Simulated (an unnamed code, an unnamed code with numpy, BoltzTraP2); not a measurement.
**What limits the mobility in RbBr**

Aim: how strongly do carriers in RbBr couple to the lattice, and what mobility can be expected? The cell was relaxed beforehand at this level; its volume lies 11.1 % under that of the starting entry.

Method: DFT LDA, scalar-relativistic, plane waves, PAW, in the unnamed code.

**1. Set-up**

The structure is cubic, space group Pm-3m (No. 221). Conventional cell: a = 3.968 Å, b = 3.968 Å, c = 3.968 Å, α = 90.00°, β = 90.00°, γ = 90.00°. Rb has 8 Br at 3.44 Å nearest. Nearest to Br lie 8 Rb at 3.44 Å. Farther neighbours and most contacts between anions are not listed.

**2. Tight relaxation**

The runs that follow take small differences, which need a base closer to rest than an ordinary relaxation gives.

File input.yaml:

```yaml
crystal:
  lattice:
    - [3.9675089043, 0.0, 0.0]
    - [0.0, 3.9675089043, 0.0]
    - [0.0, 0.0, 3.9675089043]
  atoms:
    - { symbol: Rb, position: [0.0, 0.0, 0.0] }
    - { symbol: Br, position: [0.5, 0.5, 0.5] }
kpoints:
  mp_grid: { grid: [6, 6, 6] }
hamiltonian:
  xc: lda
scf:
  occupations: { method: fixed }
output:
  forces: true
  stress: true
  eigenvalues: true
relax:
  adjacent_minimum: "off"
  f_tol: 0.001
  max_steps: 60
  cell: { stress_tol: 0.01 }
```

Run with:

```
dft run input.yaml --threads 2 --pin off --max-ram 5120MiB --backend cpu --events-out ev --progress --plain --runs-dir out
```

Numbers of over 12 decimals in the logs are rounded to 6 here.

Output:

```text
Engine: dft, aarch64-unknown-linux-gnu
Pseudopotentials: kind: paw
Pseudopotential: Rb, paw, valence charge 9, recommended cutoff 420 eV (normal), Rb.paw
Pseudopotential: Br, paw, valence charge 7, recommended cutoff 420 eV (normal), Br.paw
Functional definition: SPW92
  exchange = slater_x
  correlation = pw_c
Crystal: 2 atoms, lattice volume = 62.453 Å³
Basis set: ecut = 420 eV, 1213 PW (Γ)
[...]
--- Relaxed structure (1 steps of the walk, 1 accepted, 1 SCFs on fresh bases) ---
  F+E_penalty+E_count = -5868.12728684 eV   max|allowed force component| = 3.370e-29 eV/Å   (the final SCF, on the basis selected at the relaxed cell)
  cell:  # Å, volume = 62.4531 Å³
    - [3.9675089043, 0.0, 0.0]
    - [0.0, 3.9675089043, 0.0]
    - [0.0, 0.0, 3.9675089043]
  atoms:
    - { symbol: Rb, position: [0.0, 0.0, 0.0] }
    - { symbol: Br, position: [0.500000, 0.500000, 0.500000] }
[key lines of the parts left out:]
SCF converged after 5 iterations
Free energy (F): -5868.127287 eV
Fermi energy:    3.483729 eV
P = ⅓ Tr σ = -0.0028 GPa (-0.028 kbar)
```

The job ended after 1.1 s (2 threads of Arm Neoverse V2, shared host; peak memory 0.28 GiB).

Little changed from the start: no atom moved by 0.005 Å and no cell edge by 0.1 %.

Numbers from this step:

```yaml
free_energy: -5868.1273 eV
pressure: -0.002774 GPa
energy_per_atom: -2934.0636 eV
volume_per_atom: 31.23 Å³
vbm_k: 0, -0.5, -0.5
cbm_k: 0, 0, 0
gap_on_the_ground_state_mesh: 4.112 eV
direct_gap_on_the_ground_state_mesh: 4.266 eV
```

**3. Curvature at the band edges**

The curvature is taken from levels at small steps around each extremum, in 13 directions and at two step lengths.

input.yaml, the sections that differ from step 2:

```yaml
scf:
  occupations: { method: gaussian, width: 0.01 }
  n_extra_bands: 8
output:
  eigenvalues: true
  eigenstates:
    kpoints:
      - [0.0, 0.0, 0.0]
      - [0.005051589, 0.0, 0.0]
      - [0.0, 0.005051589, 0.0]
      - [0.0, 0.0, 0.005051589]
      - [0.003572013, 0.003572013, 0.0]
      - [0.003572013, -0.003572013, 0.0]
      - [0.003572013, 0.0, 0.003572013]
      - [0.003572013, 0.0, -0.003572013]
      [... 204 more points cut here ...]
checkpoint:
  read: start.run
  write: ck
  compress: false
  write_wavefunctions: false
  write_every: 100000
# crystal, kpoints, hamiltonian: as in step 2
# relax: removed
```

Output:

```text
[...]
Crystal: 2 atoms, lattice volume = 62.453 Å³
Basis set: ecut = 420 eV, 1213 PW (Γ)
Bands: 16, of which v1, the nominal top of the filled ones, is band 8 counted from 1 (7 counted from 0)
Symmetry: 48 space group operations
[...]
k-points: 20 of 216
[...]
--- Band table (eV; the first three rows and the last of 20) ---
  k-point 0: bands = [... 4 lower, -5.3607, 3.3292, 3.3292, 3.3292, 7.5954, 8.6333, 8.6333, 13.6230, ... 4 higher]
  k-point 1: bands = [... 4 lower, -5.3411, 2.6821, 3.2934, 3.2934, 8.3503, 8.8629, 9.3855, 13.4693, ... 4 higher]
  k-point 2: bands = [... 4 lower, -5.3015, 1.7388, 3.2184, 3.2184, 9.5063, 9.8030, 10.9264, 13.0148, ... 4 higher]
  k-point 19: bands = [... 4 lower, -5.6881, 1.7815, 1.7815, 1.7815, 11.8743, 11.8743, 11.8743, 13.2702, ... 4 higher]
[key lines of the parts left out:]
SCF converged after 2 iterations
Free energy (F): -5868.127287 eV
Fermi energy:    5.539581 eV
```

Elapsed: 3.6 s, on 2 threads; peak memory 0.34 GiB.

This step gave:

```yaml
gap: 4.112 eV
least_direct_gap_at_the_extrema: 4.266 eV
```

Principal masses from central differences at 0.008 and 0.03 1/Å; none where several bands meet, where no mass tensor could be fitted or where the gap at the point is too small for a parabola. Band extrema:

| band | point | k1 | k2 | k3 | valleys in the zone | degeneracy | E - E_VBM (eV) | direct gap there (eV) | m1 (m_e) | m2 (m_e) | m3 (m_e) | DOS mass of one valley (m_e) | conductivity mass (m_e) | non-parabolicity (1/eV) |
| --- | --- | --- | --- | --- | --- | --- | --- | --- | --- | --- | --- | --- | --- | --- |
| conduction | Γ | 0 | 0 | 0 | 1 | 1 | 4.112 | 4.266 | 0.285 | 0.285 | 0.285 | 0.285 | 0.285 | - |
| conduction | M | 0 | -0.5 | -0.5 | 3 | 1 | 5.025 | 5.025 | 0.412 | 0.5 | 0.5 | 0.469 | 0.467 | - |
| valence | M | 0 | -0.5 | -0.5 | 3 | 1 | 0 | 5.025 | 0.405 | 2.91 | 2.91 | 1.51 | 0.95 | - |
| valence | Γ | 0 | 0 | 0 | 1 | 3 | -0.1545 | 4.266 | - | - | - | - | - | - |

The refined gap is 4.112 eV, within a few meV of the value on the ground-state mesh.

**4. Deformation potentials**

Levels of different cells share no zero. Differences between bands need none; single edges are taken against the potential at the nuclei and a deep semicore band.

This step: DFT LDA, scalar-relativistic, plane waves, PAW (unnamed code with numpy post-processing).

This step gave:

```
bulk modulus                            : 22.6 GPa
conduction volume potential             : -3.069 eV, from the deepest semicore band
valence volume potential                : 1.107 eV, from the deepest semicore band
C11                                     : 44.5 GPa
C12                                     : 11.7 GPa
C44                                     : 11.1 GPa
volume deformation potential of the gap : -4.176 eV, dE_gap/dlnV
pressure coefficient of the gap         : 184.5 meV/GPa
```

Central differences at +-0.005; hydro per unit volume strain; trig: xy = yz = xz; mean over a degenerate set; potential at the nuclei: smooth potential under a Gaussian of 0.2 Å, mean over atoms; neither reference gives absolute potentials. Deformation, by row:

| strain | band | point | kx (Å⁻¹) | ky (Å⁻¹) | kz (Å⁻¹) | dE/d(strain), from the electrostatic potential at the nuclei (eV) | the same from the deepest semicore band (eV) | lowest branch less the mean (eV) | highest branch less the mean (eV) |
| --- | --- | --- | --- | --- | --- | --- | --- | --- | --- |
| hydro | conduction | Γ | 0 | 0 | 0 | -3.792 | -3.069 | - | - |
| hydro | valence | M | 0 | -0.792 | -0.792 | 0.384 | 1.107 | - | - |
| zz | conduction | Γ | 0 | 0 | 0 | -3.793 | -3.067 | - | - |
| zz | valence | M | 0 | -0.792 | -0.792 | 2.07 | 2.796 | - | - |
| zz | valence | M | -0.792 | -0.792 | 0 | -2.996 | -2.27 | - | - |
| trig | conduction | Γ | 0 | 0 | 0 | 0.007 | 0.008 | - | - |
| trig | valence | M | 0 | -0.792 | -0.792 | -0.004 | -0.003 | - | - |

One per cent more volume, by uniform scaling, moves the gap of 4.11 eV by -42 meV.

**5. Linear response at Γ**

The response to fields and displacements at Γ gives ε∞, the Born charges and the optical modes.

This step: DFT LDA, scalar-relativistic, plane waves, PAW (unnamed code).

input.yaml, the sections that differ from step 3:

```yaml
scf:
  occupations: { method: fixed }
output:
  eigenvalues: true
phonons:
  method: dfpt
  dielectric: true
  rigid_motions: translations
# crystal, kpoints, hamiltonian: as in step 3
# checkpoint: removed
```

Output:

```text
[...]
Crystal: 2 atoms, lattice volume = 62.453 Å³
Basis set: ecut = 420 eV, 1213 PW (Γ), exchange–correlation on 54×54×54 points (8 copies of the dense FFT grid, shifted against one another)
Bands: 12, of which v1, the nominal top of the filled ones, is band 8 counted from 1 (7 counted from 0)
[... 1 set-up line as in the run before ...]
k-points: 40 of 216 (irreducible under 8 space group operations, time reversal used)
[...]
optical modes at Γ + LO–TO along q̂ = [1.0000, 0.0000, 0.0000]:
      ω (cm⁻¹)  modes    IR ((D/Å)²/amu)
[...]
optical modes at Γ + LO–TO along q̂ = [0.0000, 1.0000, 0.0000]:
      ω (cm⁻¹)  modes    IR ((D/Å)²/amu)
         88.59      2             1.6809
        130.06      1             0.8405
  optical modes at Γ + LO–TO along q̂ = [0.0000, 0.0000, 1.0000]:
      ω (cm⁻¹)  modes    IR ((D/Å)²/amu)
         88.59      2             1.6809
        130.06      1             0.8405
[key lines of the parts left out:]
SCF converged after 7 iterations
Free energy (F): -5868.127281 eV
Fermi energy:    3.483728 eV
```

Wall time 7.8 s (2 threads); peak memory 0.41 GiB.

This step gave:

```yaml
gamma_frequencies: 0, 0, 0, 88.59, 88.59, 88.59 cm⁻¹ (negative: imaginary), no LO-TO term
point_group: m-3m
```

ε∞:

```
3.17 0.00 0.00
0.00 3.17 0.00
0.00 0.00 3.17
```

ε₀ (ions relaxed, fixed cell):

```
6.82 0.00 0.00
0.00 6.82 0.00
0.00 0.00 6.82
```

Born charge (rows field, columns displacement) (e), principal values of the symmetric part by kind of site:

| atom | atoms with these values | low | middle | high | mean |
| --- | --- | --- | --- | --- | --- |
| Rb1 | 1 | 1.23 | 1.23 | 1.23 | 1.23 |
| Br2 | 1 | -1.23 | -1.23 | -1.23 | -1.23 |

In full for Rb1:

```
1.23 0.00 0.00
0.00 1.23 0.00
0.00 0.00 1.23
```

Transverse modes. Infrared lines, with heights relative to the strongest:

| position (cm⁻¹) | label | IR intensity ((D/A)^2/amu), degenerate modes summed, relative |
| --- | --- | --- |
| 89 | T1u | 100 |

No LO-TO term; unit eigenvectors of the mass-weighted matrix. The modes at Γ (shares of kinetic energy by element, %):

| mode | frequency (cm⁻¹) | symmetry | Rb % | Br % |
| --- | --- | --- | --- | --- |
| 1 | 0.0 | T1u | 52 | 48 |
| 2 | 0.0 | T1u | 52 | 48 |
| 3 | 0.0 | T1u | 52 | 48 |
| 4 | 88.6 | T1u | 48 | 52 |
| 5 | 88.6 | T1u | 48 | 52 |
| 6 | 88.6 | T1u | 48 | 52 |

Displacements in mode 6 (88.6 cm⁻¹), the largest set to 1:
```
Rb1  0.00  0.00 -0.93
Br2  0.00  0.00  1.00
```

The ions raise the dielectric constant from 3.17 to 6.82, as means over the axes. At Γ itself the modes leave out the LO-TO term; with it the longitudinal polar modes lie above their transverse partners.

**6. Models fed with these numbers**

The masses and dielectric data now enter closed formulas: Feynman's polaron for polar coupling, and, with the potentials and the stiffness, relaxation times for acoustic, polar and impurity scattering.

This step: DFT LDA, scalar-relativistic, plane waves, PAW (unnamed code with numpy post-processing).

This step gave:

| Quantity | Value |
| --- | --- |
| electron hydrogenic level | 83.2 meV, effective-mass donor or acceptor, conductivity mass and static constant |
| electron bohr radius | 12.7 Å |

Parabolic valleys; elastic rates added, polar scattering with in-scattering (Rode's ladder). Electrons at 300 K, model:

| n = N_ionised (cm^-3) | mobility (cm²/Vs) | \|S\| (uV/K) | conductivity (S/cm) | power factor (uW/cm K²) |
| --- | --- | --- | --- | --- |
| 1.00e15 | 58.2 | 944 | 0.00932 | 0.00831 |
| 1.00e16 | 57.8 | 747 | 0.0927 | 0.0517 |
| 1.00e17 | 56.2 | 552 | 0.9 | 0.274 |
| 1.00e18 | 52.6 | 361 | 8.42 | 1.1 |
| 1.00e19 | 53.1 | 176 | 85.1 | 2.64 |
| 1.00e20 | 58.3 | 52 | 934 | 2.57 |

Isotropic Froehlich model, one effective LO mode; binding, v, w, mass and radius near 0 K, while the mobility takes v and w at 300 K. Polarons, by row:

| carrier | Froehlich alpha | alpha hw (meV) | Feynman binding energy (meV) | v | w | model mass v²/w² (band masses) | radius (Å) | Hellwarth mobility at 300 K (cm²/Vs) |
| --- | --- | --- | --- | --- | --- | --- | --- | --- |
| electron | 2.63 | 42.3 | 44.2 | 3.31 | 2.57 | 1.66 | 43.6 | 37.5 |
| hole | 6.04 | 97.5 | 110 | 4.75 | 1.8 | 6.93 | 10.8 | 2.45 |

300 K, model. Table of mobility, electron, mobility by carriers:

| carriers (cm^-3) | mobility, electron, mobility (cm²/Vs) |
| --- | --- |
| 1.0e15 | 58.2 |
| 1.0e16 | 57.8 |
| 1.0e17 | 56.2 |
| 1.0e18 | 52.6 |
| 1.0e19 | 53.1 |
| 1.0e20 | 58.3 |

Models at n = N_ionised = 1e16 cm^-3; no intervalley or optical deformation scattering. The electron mobility by temperature; values in cm²/Vs:

| temperature (K) | Hellwarth polaron | acoustic | polar optical | impurity | total |
| --- | --- | --- | --- | --- | --- |
| 100 | 88.8 | 31200 | 246 | 6210 | 213 |
| 150 | 57.9 | 17000 | 117 | 9690 | 110 |
| 200 | 46.9 | 11100 | 82.3 | 13500 | 79.8 |
| 300 | 37.5 | 6020 | 59 | 21800 | 57.8 |
| 400 | 32.8 | 3910 | 49.5 | 30900 | 48.4 |
| 500 | 29.8 | 2800 | 43.8 | 40800 | 42.8 |
| 700 | 26 | 1690 | 36.9 | 62200 | 35.7 |

Models at n = N_ionised = 1e16 cm^-3; no intervalley or optical deformation scattering. Table of hole mobility, Hellwarth polaron by temperature:

| temperature (K) | hole mobility, Hellwarth polaron (cm²/Vs) |
| --- | --- |
| 100 | 4.2 |
| 150 | 2.9 |
| 200 | 2.6 |
| 300 | 2.45 |
| 400 | 2.39 |
| 500 | 2.33 |
| 700 | 2.23 |

Formulas: α = (e²/4πε₀ħ)(1/ε∞ − 1/ε₀)√(m/2ħω) with the density-of-states mass of one valley; Feynman's variational v and w at temperature (Ōsaka), with Hellwarth's mobility on the conductivity mass; acoustic rate ∝ D² kT g(E)/C; Brooks–Herring impurities; elastic rates added at each energy, and the polar term solved with its in-scattering on Rode's ladder of energies E ± ħω; hydrogenic level 13.6 eV · m/ε₀² on the conductivity mass. The relaxation-time rows were computed again from the same inputs, since a first pass had left out the in-scattering and read low.

The models took:

| Property | Result |
| --- | --- |
| masses from | DFT LDA, scalar-relativistic, plane waves, PAW  |
| coupling from | DFT LDA, scalar-relativistic, plane waves, PAW  |
| high-frequency dielectric tensor | 3.165  |
| static dielectric tensor | 6.823  |
| LO energy | 16.13 meV, effective (Hellwarth-Biaggio B) |
| longitudinal modulus | 40.3 GPa |
| potential reference | deepest semicore band  |
| electron DOS mass | 0.285 m_e, one valley and band |
| electron conductivity mass | 0.285 m_e |
| electron valleys or bands | 1  |
| electron deformation potential | 3.07 eV (0.5 at least) |
| hole DOS mass | 1.51 m_e, one valley and band |
| hole conductivity mass | 0.95 m_e |
| hole valleys or bands | 3  |

**7. Outcome**

| Item | Value |
| --- | --- |
| electron polaron | α = 2.63, binding 44.2 meV, Hellwarth mobility (polar modes) 37.5 cm²/Vs at 300 K |
| hole polaron | α = 6.04, binding 110 meV, Hellwarth mobility (polar modes) 2.45 cm²/Vs at 300 K |
| electron mobility, model, 300 K, 1e17 cm⁻³ | 56.2 cm²/Vs |
| electron hydrogenic level | 83.2 meV, effective-mass donor or acceptor, conductivity mass and static constant |
| electron bohr radius | 12.7 Å |

In words: The relaxation-time mobilities include in-scattering, computed again from the inputs after a first pass without it. The electron couples with intermediate strength, and forms a large polaron of raised mass. The hole couples strongly (α over 6): the continuum model fails near the lattice spacing, and a small polaron is likely. No relaxation-time mobility is given for the hole: its polar coupling is too strong for a scattering picture. The continuum model cannot tell whether a carrier traps itself on a few atoms, as holes do in many halides and oxides. Two models stand side by side: the polaron model dresses the carrier and counts polar modes alone, while the relaxation-time model keeps the bare mass and adds acoustic and impurity scattering, so their mobilities need not agree. Hellwarth's formula also reads low where kT is well under the phonon energy, by about 3kT/2ħω. For electrons at 300 K and 1e16 cm⁻³ the polar optical scattering limits the model's mobility. These are closed-form models on parabolic, isotropic bands, good for trends. They leave out intervalley, optical deformation and piezoelectric scattering, so where polar coupling is weak the mobilities can be several times too high, for holes up to ten times. Semilocal functionals usually give gaps that are too small, and light masses that are too light along with them. Spin–orbit coupling is left out, which can shift and split bands of the heavier elements.

[Launcher and loader lines and one remark on files are left out of these logs.]

[Logs are printed without paths, hosts, clocks, repeated set-up lines and the standing remarks that a program may print on its own settings, such as how far it seeks lower states.]

[Hosts, paths, dates, database ids (printed as entryN), source tags and the programs' standing remarks are cut or masked in the printed files.]
